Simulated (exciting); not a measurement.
The Be K edge of atom 2 in BeSe, space group F-43m, with 4 Se at 2.20 Å (tetrahedral, site symmetry -43m), was computed at 3 levels: exchange and screened direct term (singlet BSE), exchange term alone (RPA) and independent particles. Common settings: exciting, all-electron LAPW+lo, LDA, 5×5×5 shifted k points, 14 conduction bands, |G+q| up to 3 bohr⁻¹, full RPA screening with nempty = 34, Lorentzian half width 0.45 eV.

Energy from the Kohn–Sham onset, core level to the lowest empty state found on the meshes used; all runs on one relative scale:

```tsv
E (eV)	run 1	run 2	run 3
-4.0	0.01	0.03	0.01
-3.5	0.01	0.04	0.01
-3.0	0.01	0.05	0.01
-2.5	0.01	0.06	0.01
-2.0	0.01	0.10	0.01
-1.5	0.02	0.16	0.02
-1.0	0.02	0.32	0.02
-0.5	0.03	0.80	0.03
0.0	0.05	1.20	0.04
0.5	0.09	1.13	0.07
1.0	0.13	0.86	0.10
1.5	0.20	0.61	0.15
2.0	0.30	0.47	0.22
2.5	0.37	0.41	0.28
3.0	0.40	0.37	0.31
3.5	0.44	0.34	0.36
4.0	0.42	0.32	0.36
4.5	0.39	0.31	0.35
5.0	0.36	0.32	0.32
5.5	0.37	0.30	0.32
6.0	0.38	0.29	0.34
6.5	0.37	0.25	0.33
7.0	0.39	0.22	0.36
7.5	0.34	0.22	0.33
8.0	0.30	0.24	0.29
8.5	0.27	0.26	0.26
9.0	0.28	0.28	0.26
9.5	0.29	0.29	0.27
10.0	0.30	0.29	0.28
10.5	0.33	0.28	0.30
11.0	0.35	0.27	0.32
11.5	0.40	0.23	0.36
12.0	0.48	0.19	0.45
12.5	0.46	0.16	0.47
13.0	0.49	0.13	0.51
13.5	0.46	0.09	0.56
14.0	0.31	0.08	0.41
14.5	0.21	0.09	0.26
15.0	0.20	0.08	0.23
15.5	0.17	0.09	0.21
16.0	0.17	0.09	0.19
16.5	0.16	0.09	0.18
17.0	0.15	0.10	0.17
17.5	0.16	0.11	0.17
18.0	0.18	0.12	0.19
18.5	0.19	0.12	0.21
```

The database entry behind the starting cell differs from later determinations by our own check (about 1.3 % short), so it need not match the best structure at ambient conditions.

Which run is which, and why?

Run 1: independent particles; highest local maximum in the window at 13.1 eV. Run 2: exchange and screened direct term (singlet BSE); highest local maximum in the window at 0.0 eV. Run 3: exchange term alone (RPA); highest local maximum in the window at 13.4 eV. The attractive direct term pulls weight down: the curves pass 0.18 at 1.4, -1.4 and 1.7 eV in the order of the runs. Fine structure above the first lines is partly noise of the 125-point mesh. Exchange alone moves the bare spectrum by 14 % r.m.s., towards higher energy.

Wall times in the study that this comes from, which may hold more runs than are used here (exciting, LDA, LAPW, BeSe, 2 atoms, k-mesh 5×5×5), on shared hosts:

| run | empty bands | hardware | runs | wall time |
| --- | --- | --- | --- | --- |
| SCF | – | 2 MPI ranks of Intel Xeon at 2.50GHz (Skylake/Cascade Lake) | 2 | 42 to 53 s each |
| core-level BSE | 14 | 2 MPI ranks of Intel Xeon at 2.50GHz (Skylake/Cascade Lake) | 1 | 38 min |
| independent-particle core spectrum, from stored matrix elements | 14 | 2 threads of Intel Xeon at 2.50GHz (Skylake/Cascade Lake) | 1 | 3 s |
| core-level BSE without the direct term, from stored matrix elements | 14 | 2 threads of Intel Xeon at 2.50GHz (Skylake/Cascade Lake) | 1 | 82 s |

Each time is that of one step. Some steps read the files of earlier runs, which need not all be listed here.

[Banner, clock and machine lines of the logs are left out without a mark of their own.]

[Logs are printed without paths, hosts, clocks, repeated set-up lines and the standing remarks that a program may print on its own settings, such as how far it seeks lower states.]

[Hosts, paths, dates, database ids (printed as entryN), source tags and the programs' standing remarks are cut or masked in the printed files.]
